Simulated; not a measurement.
# GaP (F-43m): V_P, q = 0

One charge state (0) of a vacancy in GaP (F-43m), run in a cell of 54 host atoms with 1 P taken out.

Method: plane-wave PAW DFT, r2SCAN and HSE06; relaxation and single points of a defect supercell.

Report form: the programs' logs are mostly left out.

## 1. Starting point

The cell holds 53 atoms: 27 Ga and 26 P. Cell: a = 11.565 Å, b = 11.565 Å, c = 11.565 Å, α = 60.0°, β = 60.0°, γ = 60.0°. It derives from GaP (space group F-43m). Nearest the centre at fractional (0.583, 0.583, 0.250): Ga48 at 2.36 Å, Ga44 at 2.36 Å, Ga32 at 2.36 Å, Ga50 at 2.36 Å, P27 at 3.85 Å, P10 at 3.85 Å, P22 at 3.85 Å, P35 at 3.85 Å.

Coordinates:

```xyz
53
Lattice="0.0000 8.1774 8.1774 8.1774 0.0000 8.1774 8.1774 8.1774 0.0000" Properties=species:S:1:pos:R:3 pbc="T T T"
Ga    0.0000    0.0000    0.0000
P     4.0887    4.0887    4.0887
Ga    2.7258    2.7258    0.0000
P     6.8145    6.8145    4.0887
Ga    5.4517    5.4517    0.0000
P     9.5404    9.5404    4.0887
Ga    2.7258    0.0000    2.7258
P     6.8145    4.0887    6.8145
Ga    5.4516    2.7258    2.7258
P     9.5403    6.8145    6.8145
Ga    8.1774    5.4517    2.7258
P    12.2662    9.5404    6.8145
Ga    5.4517    0.0000    5.4517
P     9.5404    4.0887    9.5404
Ga    8.1774    2.7258    5.4517
P    12.2662    6.8145    9.5404
Ga   10.9033    5.4517    5.4517
P    14.9920    9.5404    9.5404
Ga    0.0000    2.7258    2.7258
P     4.0887    6.8145    6.8145
Ga    2.7258    5.4516    2.7258
P     6.8145    9.5403    6.8145
Ga    5.4517    8.1774    2.7258
P     9.5404   12.2662    6.8145
Ga    2.7258    2.7258    5.4516
Ga    5.4516    5.4516    5.4516
P     9.5403    9.5403    9.5403
Ga    8.1774    8.1774    5.4516
P    12.2662   12.2662    9.5403
Ga    5.4517    2.7258    8.1774
P     9.5404    6.8145   12.2662
Ga    8.1774    5.4516    8.1774
P    12.2662    9.5403   12.2662
Ga   10.9033    8.1774    8.1774
P    14.9920   12.2662   12.2662
Ga    0.0000    5.4517    5.4517
P     4.0887    9.5404    9.5404
Ga    2.7258    8.1774    5.4517
P     6.8145   12.2662    9.5404
Ga    5.4517   10.9033    5.4517
P     9.5404   14.9920    9.5404
Ga    2.7258    5.4517    8.1774
P     6.8145    9.5404   12.2662
Ga    5.4516    8.1774    8.1774
P     9.5403   12.2662   12.2662
Ga    8.1774   10.9033    8.1774
P    12.2662   14.9920   12.2662
Ga    5.4517    5.4517   10.9033
P     9.5404    9.5404   14.9920
Ga    8.1774    8.1774   10.9033
P    12.2662   12.2662   14.9920
Ga   10.9033   10.9033   10.9033
P    14.9920   14.9920   14.9920
```

Known beforehand: the electronic dielectric constant, 10.68, and the static one, 12.72, computed on the host (DFPT, PBEsol).

The cell's shortest repeat is 11.6 Å.

The total moment is held at 1 μB.

## 2. Relaxing the atoms, r2SCAN

Random displacements of about 0.05 Å break the site symmetry at the start, so that the relaxation can reach a distorted minimum if there is one. Forces are taken on a 2×2×2 shifted mesh. The electron count is odd, so at least one spin is unpaired; this run locks the moment at 1 μB.

Input file q0_M1.relax/input.yaml:

```yaml
crystal:
  lattice:
    - [0.0, 2.7258125, 2.7258125]
    - [2.7258125, 0.0, 2.7258125]
    - [2.7258125, 2.7258125, 0.0]
  atoms:
    - { symbol: Ga, position: [0.0, 0.0, 0.0] }
    - { symbol: P, position: [0.75, 0.75, 0.75] }
  supercell: [3, 3, 3]
  defects: [{ vacancy: 25 }]
basis:
  ecutwfc: 500
  xc_grid: 2
hamiltonian:
  xc: r2scan
  pseudopotentials: { kind: paw, paw: { folder: soft_1 } }
kpoints:
  mp_grid: { grid: [2, 2, 2], shift: [0.5, 0.5, 0.5] }
magnetization:
  spin_polarized: true
  initial_magnetization: 1
  spin_locking: { lock_magnetization: hard }
scf:
  occupations: { method: fixed }
  max_iter: 80
output:
  forces: true
  charged_corrections:
    epsilon: 10.68
    static_epsilon: 12.72
    defect_position: [0.583333, 0.583333, 0.25]
relax:
  f_tol: 0.02
  max_steps: 60
  random_displacement: { amplitude: 0.05, seed: 4467 }
checkpoint:
  write: "../q0_M1.relax.run"
  compress: false
  write_wavefunctions: true
  write_every: 100000
```

Run with:

```
$ dft run input.yaml --threads 32 --pin off --max-ram 84787MiB --backend cuda --events-out ev --progress --plain --runs-dir out --max-vram 78GiB
```

Elapsed: 15 s, on 1 × NVIDIA GB200 with 32 threads of Arm Neoverse V2, shared host; peak memory 5 GiB; 76 s of CPU time.

The steps of the relaxation:

| step | energy less that of the first step (eV) | largest force component (eV/Å) |
| --- | --- | --- |
| 1 | 0.0000 | 1.2199 |
| 2 | -0.6806 | 0.4486 |
| 3 | -0.7804 | 0.0448 |
| 4 | -0.7813 | 0.0196 |
| 5 | -0.7822 | 0.0089 |

The atoms that moved most (Å, from the sites as typed, ahead of the random displacement, the mean shift of all atoms taken out):

```
atom      dx      dy      dz  length
Ga48   0.088   0.086  -0.101   0.159
Ga32  -0.097   0.080   0.082   0.150
Ga44   0.078  -0.092   0.078   0.143
Ga50  -0.034  -0.033  -0.031   0.057
 P47   0.026  -0.004  -0.029   0.039
 P35  -0.002   0.025  -0.028   0.038
 P10  -0.028  -0.004   0.024   0.037
 P14  -0.028   0.023  -0.002   0.037
```

The largest force component ends at 0.0089 eV/Å, within the tolerance of 0.02 eV/Å. The energy fell by 0.78 eV, counted from the randomly displaced start.

Neighbours of the ideal centre at the end:

```
atom  distance (Å)
Ga48         2.202
Ga44         2.207
Ga32         2.221
Ga50         2.305
 P37         3.807
 P47         3.811
 P22         3.813
 P20         3.819
 P29         3.822
 P10         3.823
 P35         3.824
  P8         3.830
 P14         3.831
 P43         3.835
 P27         3.838
 P31         3.846
```

## 3. Single point

This run also reports how far each state near the gap is spread, and the spin density at the nuclei.

Input file q0_M1.semi/input.yaml:

```yaml
crystal:
  checkpoint: "../q0_M1.relax.run"
  host: checkpoint
basis:
  ecutwfc: 500
  xc_grid: 2
hamiltonian:
  xc: r2scan
  pseudopotentials: { kind: paw, paw: { folder: soft_1 } }
kpoints:
  mp_grid: { grid: [2, 2, 2], shift: [0.5, 0.5, 0.5] }
magnetization:
  spin_polarized: true
  initial_magnetization: 1
  spin_locking: { lock_magnetization: hard }
scf:
  occupations: { method: fixed }
  max_iter: 80
output:
  forces: true
  charged_corrections:
    epsilon: 10.68
    static_epsilon: 12.72
    defect_position: [0.583333, 0.583333, 0.25]
  eigenvalues: true
  eigenstates: { localisation: true }
  efg: {}
checkpoint:
  read: "../q0_M1.relax.run"
  write: "../q0_M1.semi.run"
  compress: false
  write_wavefunctions: false
  write_every: 100000
```

The job ended after 6.6 s (1 × NVIDIA GB200 with 32 threads; peak memory 3.2 GiB; 1.7 min of CPU time).

From eigenstates.tsv, first k-point; energies on the run's zero. The participation number counts the atoms that a state is spread over, of 53; bands count from 0.

```csv
spin,band,energy (eV),occupation,participation,largest share on,share
down,234,5.755,1.00,38.6,P35,0.04
down,235,5.901,1.00,37.6,Ga48,0.06
down,236,5.951,1.00,38.8,P6,0.04
down,237,5.951,1.00,38.8,P35,0.04
down,238,6.450,1.00,37.3,P4,0.04
down,239,6.451,1.00,37.3,P41,0.04
down,240,8.155,0.00,8.1,Ga50,0.31
down,241,8.637,0.00,12.9,Ga48,0.22
down,242,8.642,0.00,12.9,Ga32,0.17
down,243,8.854,0.00,47.6,Ga25,0.03
down,244,8.952,0.00,50.6,Ga50,0.03
up,235,5.833,1.00,45.8,Ga48,0.03
up,236,5.934,1.00,38.9,P6,0.04
up,237,5.934,1.00,38.9,P35,0.04
up,238,6.431,1.00,36.8,P18,0.04
up,239,6.431,1.00,36.8,P41,0.04
up,240,7.854,1.00,7.5,Ga50,0.32
up,241,8.348,0.00,9.5,Ga44,0.26
up,242,8.350,0.00,9.6,Ga32,0.24
up,243,8.846,0.00,48.0,Ga25,0.03
up,244,8.929,0.00,51.4,Ga44,0.03
up,245,8.930,0.00,51.5,Ga1,0.03
```

The largest moments in the atoms' spheres: Ga44 0.06, Ga32 0.06, Ga48 0.06, Ga50 0.05, P8 0.02, P29 0.02 μB.

Contact couplings A = (2/3) μ0 ge μB gN μN ρs / (2S h), for each element's most abundant magnetic isotope:

```csv
atom,isotope,distance from the centre (Å),contact spin density (e/Å³),A (MHz)
Ga50,69Ga,2.30,6.06,965.9
Ga32,69Ga,2.22,6.04,962.7
Ga48,69Ga,2.20,6.03,961.6
Ga44,69Ga,2.21,6.01,957.9
Ga3,69Ga,5.93,1.21,192.7
Ga17,69Ga,5.94,1.21,192.6
Ga40,69Ga,5.93,1.21,192.5
Ga38,69Ga,5.93,0.987,157.4
Ga15,69Ga,5.94,0.986,157.1
Ga52,69Ga,5.93,0.983,156.7
```

## 4. Levels and charges at this geometry, HSE06

Exact exchange opens the gap and lessens the self-interaction that spreads bound carriers; this run is a single point, since a relaxation would cost many times more. This run also reports how far each state near the gap is spread, and the spin density at the nuclei.

q0_M1.hybm/input.yaml, as its differences from q0_M1.semi/input.yaml of step 3:

```diff
@@ -4,6 +4,6 @@
 basis:
-  ecutwfc: 500
+  ecutwfc: 420
   xc_grid: 2
 hamiltonian:
-  xc: r2scan
+  xc: hse06
   pseudopotentials: { kind: paw, paw: { folder: soft_1 } }
@@ -28,4 +28,3 @@
 checkpoint:
-  read: "../q0_M1.relax.run"
-  write: "../q0_M1.semi.run"
+  write: "../q0_M1.hybm.run"
   compress: false
```

Wall time 44 s (1 × NVIDIA GB200 with 32 threads); peak memory 5.2 GiB.

Under HSE06 at a 2×2×2 shifted mesh the largest force component on this structure is 0.02 eV/Å.

The largest moments in the atoms' spheres: Ga32 0.05, Ga44 0.05, Ga48 0.05, Ga50 0.05, P8 0.01, P29 0.01 μB.

Contact couplings A = (2/3) μ0 ge μB gN μN ρs / (2S h), for each element's most abundant magnetic isotope:

```csv
atom,isotope,distance from the centre (Å),contact spin density (e/Å³),A (MHz)
Ga32,69Ga,2.22,5.86,933.9
Ga48,69Ga,2.20,5.85,932.9
Ga44,69Ga,2.21,5.82,927.8
Ga50,69Ga,2.30,5.81,926.8
Ga3,69Ga,5.93,1.26,201.6
```

From the caveats of place-levels on the HSE06 run of this state at a 2×2×2 shifted mesh, each cut to its opening words:

- charge 0 (1 μB): its alignment with the host at atomic sites is doubtful: the mean over the far sites moves by -0.0685 eV from their farther parts to their nearer, more than [...]
- charge 0 (1 μB): flagged: stability check not made

## 5. What came out

```yaml
charge: 0
total_moment: 1.00 μB, locked in the input
energy_gained_in_the_first_finished_relaxation_of_this_state_as_set_up: 0.78 eV, from the randomly displaced start
largest_displacement_from_the_ideal_sites_r2scan: 0.16 Å
atoms_nearest_to_the_centre_r2scan: Ga 2.20, Ga 2.21, Ga 2.22, Ga 2.30, P 3.81, P 3.81, P 3.81, P 3.82, P 3.82, P 3.82, P 3.82, P 3.83, P 3.83, P 3.84 Å
states_at_the_filling_edge_r2scan_2x2x2_shifted_mesh: highest filled above lowest empty
largest_moment_in_an_atom_s_sphere_r2scan_2x2x2_shifted_mesh: 0.06 μB on Ga44, 2.2 Å from the centre; 3 others come within a tenth of that
states_at_the_filling_edge_hse06_2x2x2_shifted_mesh: highest filled above lowest empty
largest_moment_in_an_atom_s_sphere_hse06_2x2x2_shifted_mesh: 0.05 μB on Ga32, 2.2 Å from the centre; 3 others come within a tenth of that
```

In words: At charge 0 the cell relaxes by 0.78 eV from its start (a figure that depends in part on that start) in its first finished relaxation; after the last one (r2SCAN) atoms stand up to 0.16 Å from the ideal sites. place-levels (HSE06) holds charge 0 at 1 μB, and puts (+1/0) at 1.22 eV and (0/−1) at 1.45 eV above the valence top, with a gap of 2.29 eV. The energy fell by 0.782 eV from the randomly displaced start; against the sites as typed, Ga48 ends farthest off, by 0.16 Å, once the mean shift is taken out. Under r2SCAN at a 2×2×2 shifted mesh, the highest filled level lies above the lowest empty one, over k-points or spin channels, which fixed occupations don't describe. Under HSE06 at a 2×2×2 shifted mesh, the highest filled level lies above the lowest empty one, over k-points or spin channels, which fixed occupations don't describe. Keep in mind (r2SCAN results): r2SCAN makes the gap too small and tends to spread out bound carriers.

[Logs are printed without paths, hosts, clocks, repeated set-up lines and the standing remarks that a program may print on its own settings, such as how far it seeks lower states.]

[Hosts, paths, dates, database ids (printed as entryN), source tags and the programs' standing remarks are cut or masked in the printed files.]

[A defect's name tells the site on which it was built; relaxed atoms can leave that site.]

[For some hosts the program warned that the k-mesh of the response run may be too coarse for force constants and the static dielectric constant; such warnings are not shown here.]
